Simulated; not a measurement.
**What other settings do to the phonons of MgPd (Pm-3m)**

Wanted: the effect of changed and faulty phonon settings on MgPd (Pm-3m).

Method: DFT PBEsol, scalar-relativistic, plane waves, PAW.

Most raw output is cut from this account.

## (1) Set-up

It takes space group Pm-3m (No. 221, cubic). Conventional cell: a = 3.142 Å, b = 3.142 Å, c = 3.142 Å, α = 90.00°, β = 90.00°, γ = 90.00°. Mg has 8 Pd at 2.72 Å nearest. Pd has 8 Mg at 2.72 Å nearest. Farther neighbours are not listed.

Structure file:

```cif
data_structure
_symmetry_space_group_name_H-M 'Pm-3m'
_symmetry_Int_Tables_number 221
_cell_length_a 3.1422
_cell_length_b 3.1422
_cell_length_c 3.1422
_cell_angle_alpha 90.000
_cell_angle_beta 90.000
_cell_angle_gamma 90.000
_cell_volume 31.02
loop_
_atom_site_label
_atom_site_type_symbol
_atom_site_symmetry_multiplicity
_atom_site_Wyckoff_symbol
_atom_site_fract_x
_atom_site_fract_y
_atom_site_fract_z
_atom_site_occupancy
Mg1 Mg 1 a 0.00000 0.00000 0.00000 1
Pd1 Pd 1 b 0.50000 0.50000 0.50000 1
```

## (2) Modes at Γ

The cell comes from relaxations at this level that are not shown. The zone centre comes first: it holds the modes that light can see, as far as symmetry allows. No field response is asked, since the mesh shows no gap.

input.yaml reads:

```yaml
crystal:
  lattice:
    - [3.1421578943, 0.0, 0.0]
    - [0.0, 3.1421578943, 0.0]
    - [0.0, 0.0, 3.1421578943]
  atoms:
    - { symbol: Mg, position: [0.0, 0.0, 0.0] }
    - { symbol: Pd, position: [0.5, 0.5, 0.5] }
kpoints:
  mp_grid: { grid: [16, 16, 16] }
hamiltonian:
  xc: pbesol
scf:
  occupations: { method: methfessel_paxton, width: 0.2 }
output:
  eigenvalues: true
phonons:
  method: dfpt
```

Command:

```console
dft run input.yaml --threads 4 --pin off --max-ram 7168MiB --backend cpu --events-out ev --progress --plain --runs-dir out
```

Elapsed: 26 s, on 4 threads of Arm Neoverse N1, shared host; peak memory 0.82 GiB.

This step gave:

```yaml
volume_per_atom: 15.51 Å³
gap_on_the_k_mesh: 0 eV
sum_rule_residual_before_enforcement: 1.62e-5 eV/Å²
point_group: m-3m
highest_optical_mode_at_the_zone_centre_no_lo_to_term: 248.3 cm⁻¹
lowest_optical_zone_centre_mode: 248.3 cm⁻¹
```

Patterns of degenerate modes are one choice out of their space. Modes at Γ, with each element's share of the kinetic energy:

| mode | frequency (cm⁻¹) | symmetry | Mg % | Pd % |
| --- | --- | --- | --- | --- |
| 1 | 0.0 | acoustic | 19 | 81 |
| 2 | 0.0 | acoustic | 19 | 81 |
| 3 | 0.0 | acoustic | 19 | 81 |
| 4 | 248.3 | T1u | 81 | 19 |
| 5 | 248.3 | T1u | 81 | 19 |
| 6 | 248.3 | T1u | 81 | 19 |

Displacements in mode 6 (248.3 cm⁻¹), the largest set to 1:
```
Mg1  1.00  0.00  0.00
Pd2 -0.23  0.00  0.00
```

Before it was imposed, the acoustic sum rule was missed by 1.6e-5 eV/Å². Small misses are needed for a sound result but don't prove that mesh and cutoff are converged. The lowest optical mode is real, 248 cm⁻¹.

## (3) The dispersion

Stability and thermal properties need the whole zone. Linear response on a 4×4×4 q mesh gives force constants as far as a supercell of that size would.

Changes to input.yaml since step 2:

```diff
@@ -18 +18,8 @@
   method: dfpt
+  qmesh: [4, 4, 4]
+  temperatures: { t_max: 1000, t_step: 50 }
+  qpath:
+    path:
+      - [[0.0, 0.0, 0.0], [0.0, 0.5, 0.0], [0.5, 0.5, 0.0], [0.0, 0.0, 0.0], [0.5, 0.5, 0.5], [0.0, 0.5, 0.0]]
+      - [[0.5, 0.5, 0.5], [0.5, 0.5, 0.0]]
+    npoints: 10
```

It took 15 min on 4 threads; peak memory 2.9 GiB.

Numbers from this step:

```
sum-rule residual before enforcement                       : 2.20e-5 eV/Å²
lowest frequency on the path                               : 0 cm⁻¹
highest frequency on the path or at a solved wavevector    : 320.6 cm⁻¹
mean frequency                                             : 183.7 cm⁻¹
Debye temperature (second moment)                          : 377 K
logarithmic mean frequency                                 : 161.1 cm⁻¹
lowest mode on the q mesh (acoustic modes at Γ apart)      : 57.14 cm⁻¹
zero-point energy per atom                                 : 34.16 meV
heat capacity at 300 K                                     : 23.11 J/(mol atoms K)
vibrational entropy at 300 K                               : 32.33 J/(mol atoms K)
edges of the widest gap between branches, on path and mesh : 127.3, 219.7 cm⁻¹
```

Frequencies (cm⁻¹) solved at each irreducible wavevector; negative means imaginary. Frequencies by wavevector, by row:

| q in reciprocal lattice units | star | mode 1 | mode 2 | mode 3 | mode 4 | mode 5 | mode 6 |
| --- | --- | --- | --- | --- | --- | --- | --- |
| 0 0 0 | 1 | 0 | 0 | 0 | 248.3 | 248.3 | 248.3 |
| 0 0 0.25 | 6 | 77.7 | 77.7 | 94.3 | 240.4 | 240.4 | 279.4 |
| 0 0 -0.5 | 3 | 117.5 | 117.5 | 127.3 | 230.5 | 230.5 | 320.6 |
| 0 0.25 0.25 | 12 | 57.1 | 97.5 | 119 | 233.5 | 271 | 274.8 |
| 0 0.25 -0.5 | 12 | 98.8 | 99.1 | 120.6 | 225.3 | 267.1 | 304.6 |
| 0 -0.5 -0.5 | 3 | 77.6 | 77.6 | 122.2 | 219.7 | 294.6 | 294.6 |
| 0.25 0.25 0.25 | 8 | 92.9 | 92.9 | 118.5 | 267.2 | 267.2 | 269 |
| 0.25 0.25 -0.5 | 12 | 100.5 | 106.6 | 113.9 | 263.4 | 264 | 298.4 |
| 0.25 -0.5 -0.5 | 6 | 105.7 | 105.7 | 118.8 | 260.8 | 294.7 | 294.7 |
| -0.5 -0.5 -0.5 | 1 | 118.4 | 118.4 | 118.4 | 296.4 | 296.4 | 296.4 |

Symmetry leaves 10 wavevectors to solve. The lowest mode among them, the acoustic zeros apart, lies at q = (0, 0.25, 0.25) and is real, 57.1 cm⁻¹.

## (4) Test: a larger cell

The change under test: a larger cell. A larger cell should soften most modes. Against the base run the input also has a 2×2×2 q mesh and a cap on SCF iterations.

Changes to input.yaml since step 3:

```diff
@@ -2,5 +2,5 @@
   lattice:
-    - [3.1421578943, 0.0, 0.0]
-    - [0.0, 3.1421578943, 0.0]
-    - [0.0, 0.0, 3.1421578943]
+    - [3.330687368, 0.0, 0.0]
+    - [0.0, 3.330687368, 0.0]
+    - [0.0, 0.0, 3.330687368]
   atoms:
@@ -14,2 +14,3 @@
   occupations: { method: methfessel_paxton, width: 0.2 }
+  max_iter: 100
 output:
@@ -18,3 +19,3 @@
   method: dfpt
-  qmesh: [4, 4, 4]
+  qmesh: [2, 2, 2]
   temperatures: { t_max: 1000, t_step: 50 }
```

The job ended after 2.6 min (4 threads; peak memory 1.3 GiB).

The run finished. A setting was moved off its sound value on purpose, so it serves as a test and not as the result.

The fault put into the input: a cell 6 % too long on each side.

## (5) Test: Gaussian smearing 0.3 eV

The change under test: Gaussian smearing 0.3 eV. Smearing changes how the states near the Fermi level or the gap screen a displacement. Against the base run the input also has a 2×2×2 q mesh.

input.yaml, the sections that differ from step 4:

```yaml
crystal:
  lattice:
    - [3.1421578943, 0.0, 0.0]
    - [0.0, 3.1421578943, 0.0]
    - [0.0, 0.0, 3.1421578943]
  atoms:
    - { symbol: Mg, position: [0.0, 0.0, 0.0] }
    - { symbol: Pd, position: [0.5, 0.5, 0.5] }
scf:
  occupations: { method: gaussian, width: 0.3 }
# kpoints, hamiltonian, output, phonons: as in step 4
```

Run time: 2.4 min. Hardware: 4 threads; peak memory 1.2 GiB.

This step gave:

```yaml
sum_rule_residual_before_enforcement: 4.90e-5 eV/Å²
highest_frequency_on_the_path_or_at_a_solved_wavevector: 318.1 cm⁻¹
mean_frequency: 184.7 cm⁻¹
highest_optical_mode_at_the_zone_centre_no_lo_to_term: 248.4 cm⁻¹
lowest_optical_zone_centre_mode: 248.4 cm⁻¹
lowest_mode_on_the_q_mesh_acoustic_modes_at_gamma_apart: 78.34 cm⁻¹
edges_of_the_widest_gap_between_branches_on_path_and_mesh: 127.2, 219.9 cm⁻¹
```

Frequencies (cm⁻¹) solved at each irreducible wavevector; negative means imaginary. Frequencies by wavevector, by row:

| q in reciprocal lattice units | star | mode 1 | mode 2 | mode 3 | mode 4 | mode 5 | mode 6 |
| --- | --- | --- | --- | --- | --- | --- | --- |
| 0 0 0 | 1 | 0 | 0 | 0 | 248.4 | 248.4 | 248.4 |
| 0 0 -0.5 | 3 | 117.4 | 117.4 | 127.2 | 230.6 | 230.6 | 318.1 |
| 0 -0.5 -0.5 | 3 | 78.3 | 78.3 | 123.4 | 219.9 | 294.8 | 294.8 |
| -0.5 -0.5 -0.5 | 1 | 118.4 | 118.4 | 118.4 | 296.2 | 296.2 | 296.2 |

Patterns of degenerate modes are one choice out of their space. Modes at Γ, with each element's share of the kinetic energy:

| mode | frequency (cm⁻¹) | symmetry | Mg % | Pd % |
| --- | --- | --- | --- | --- |
| 1 | 0.0 | acoustic | 19 | 81 |
| 2 | 0.0 | acoustic | 19 | 81 |
| 3 | 0.0 | acoustic | 19 | 81 |
| 4 | 248.4 | T1u | 81 | 19 |
| 5 | 248.4 | T1u | 81 | 19 |
| 6 | 248.4 | T1u | 81 | 19 |

With Gaussian smearing 0.3 eV the modes at Γ move by up to 0.1 cm⁻¹.

## (6) Test: spin polarisation on

The change under test: spin polarisation on. A non-magnetic cell should fall back to the same result. Against the base run the input also has no q mesh and Gaussian smearing of 0.05 eV.

input.yaml reads:

```yaml
crystal:
  lattice:
    - [3.1421578943, 0.0, 0.0]
    - [0.0, 3.1421578943, 0.0]
    - [0.0, 0.0, 3.1421578943]
  atoms:
    - { symbol: Mg, position: [0.0, 0.0, 0.0], spin: 1.0 }
    - { symbol: Pd, position: [0.5, 0.5, 0.5] }
kpoints:
  mp_grid: { grid: [16, 16, 16] }
hamiltonian:
  xc: pbesol
scf:
  occupations: { method: gaussian, width: 0.05 }
output:
  eigenvalues: true
  populations: true
magnetization:
  spin_polarized: true
phonons:
  method: dfpt
```

Run time: 51 s. Hardware: 4 threads; peak memory 1.2 GiB.

This step gave:

| Quantity | Value |
| --- | --- |
| sum-rule residual before enforcement | 9.70e-5 eV/Å² |
| highest optical mode at the zone centre (no LO-TO term) | 248.3 cm⁻¹ |
| lowest optical zone-centre mode | 248.3 cm⁻¹ |

Patterns of degenerate modes are one choice out of their space. The modes at Γ (shares of kinetic energy by element, %):

(Unchanged from step 2.)

With spin polarisation on the modes at Γ move by less than 0.1 cm⁻¹.

## (7) Test: response accuracy high

The change under test: response accuracy high. The key sets when the response loops end. Against the base run the input also has a 2×2×2 q mesh.

input.yaml reads:

```yaml
crystal:
  lattice:
    - [3.1421578943, 0.0, 0.0]
    - [0.0, 3.1421578943, 0.0]
    - [0.0, 0.0, 3.1421578943]
  atoms:
    - { symbol: Mg, position: [0.0, 0.0, 0.0] }
    - { symbol: Pd, position: [0.5, 0.5, 0.5] }
kpoints:
  mp_grid: { grid: [16, 16, 16] }
hamiltonian:
  xc: pbesol
scf:
  occupations: { method: methfessel_paxton, width: 0.2 }
output:
  eigenvalues: true
phonons:
  method: dfpt
  qmesh: [2, 2, 2]
  temperatures: { t_max: 1000, t_step: 50 }
  qpath:
    path:
      - [[0.0, 0.0, 0.0], [0.0, 0.5, 0.0], [0.5, 0.5, 0.0], [0.0, 0.0, 0.0], [0.5, 0.5, 0.5], [0.0, 0.5, 0.0]]
      - [[0.5, 0.5, 0.5], [0.5, 0.5, 0.0]]
    npoints: 10
  response_accuracy: high
```

It took 2.7 min on 4 threads; peak memory 1.2 GiB.

This step gave:

- sum-rule residual before enforcement: 2.03e-5 eV/Å²
- highest frequency on the path or at a solved wavevector: 320.6 cm⁻¹
- mean frequency: 184.6 cm⁻¹
- lowest mode on the q mesh (acoustic modes at Γ apart): 77.61 cm⁻¹
- edges of the widest gap between branches, on path and mesh: 127.3, 219.7 cm⁻¹

Frequencies (cm⁻¹) solved at each irreducible wavevector; negative means imaginary. Frequencies by wavevector, by row:

| q in reciprocal lattice units | star | mode 1 | mode 2 | mode 3 | mode 4 | mode 5 | mode 6 |
| --- | --- | --- | --- | --- | --- | --- | --- |
| 0 0 0 | 1 | 0 | 0 | 0 | 248.3 | 248.3 | 248.3 |
| 0 0 -0.5 | 3 | 117.5 | 117.5 | 127.3 | 230.5 | 230.5 | 320.6 |
| 0 -0.5 -0.5 | 3 | 77.6 | 77.6 | 122.2 | 219.7 | 294.6 | 294.6 |
| -0.5 -0.5 -0.5 | 1 | 118.4 | 118.4 | 118.4 | 296.4 | 296.4 | 296.4 |

Patterns of degenerate modes are one choice out of their space. The modes at Γ (shares of kinetic energy by element, %):

(Unchanged from step 2.)

With response accuracy high the modes at Γ move by less than 0.1 cm⁻¹.

## (8) What came out

```json
{
 "highest optical mode at the zone centre (no LO-TO term), base": "248 cm⁻¹",
 "lowest optical zone-centre mode, base": "248 cm⁻¹",
 "highest optical mode at the zone centre (no LO-TO term), Gaussian smearing 0.3 eV": "248 cm⁻¹",
 "lowest optical zone-centre mode, Gaussian smearing 0.3 eV": "248 cm⁻¹",
 "highest optical mode at the zone centre (no LO-TO term), spin polarisation on": "248 cm⁻¹",
 "lowest optical zone-centre mode, spin polarisation on": "248 cm⁻¹",
 "highest optical mode at the zone centre (no LO-TO term), response accuracy high": "248 cm⁻¹",
 "lowest optical zone-centre mode, response accuracy high": "248 cm⁻¹"
}
```

**Reading.** Of the tests that ran, the largest move (79.0 cm⁻¹) comes with a larger cell. With a larger cell the modes at Γ move by up to 79.0 cm⁻¹, and the result is not to be trusted. With Gaussian smearing 0.3 eV the modes at Γ move by up to 0.1 cm⁻¹. With spin polarisation on the modes at Γ move by less than 0.1 cm⁻¹. With response accuracy high the modes at Γ move by less than 0.1 cm⁻¹. With no gap, or one that is small against the smearing, the frequencies hang on the k mesh and the smearing, most of all near Kohn anomalies. A phonon run warned that its eigensolver left some bands unconverged in a pass. These are harmonic frequencies at zero temperature: anharmonic shifts, linewidths and thermal expansion are left out.

[Logs are printed without paths, hosts, clocks, repeated set-up lines and the standing remarks that a program may print on its own settings, such as how far it seeks lower states.]

[Hosts, paths, dates, database ids (printed as entryN), source tags and the programs' standing remarks are cut or masked in the printed files.]
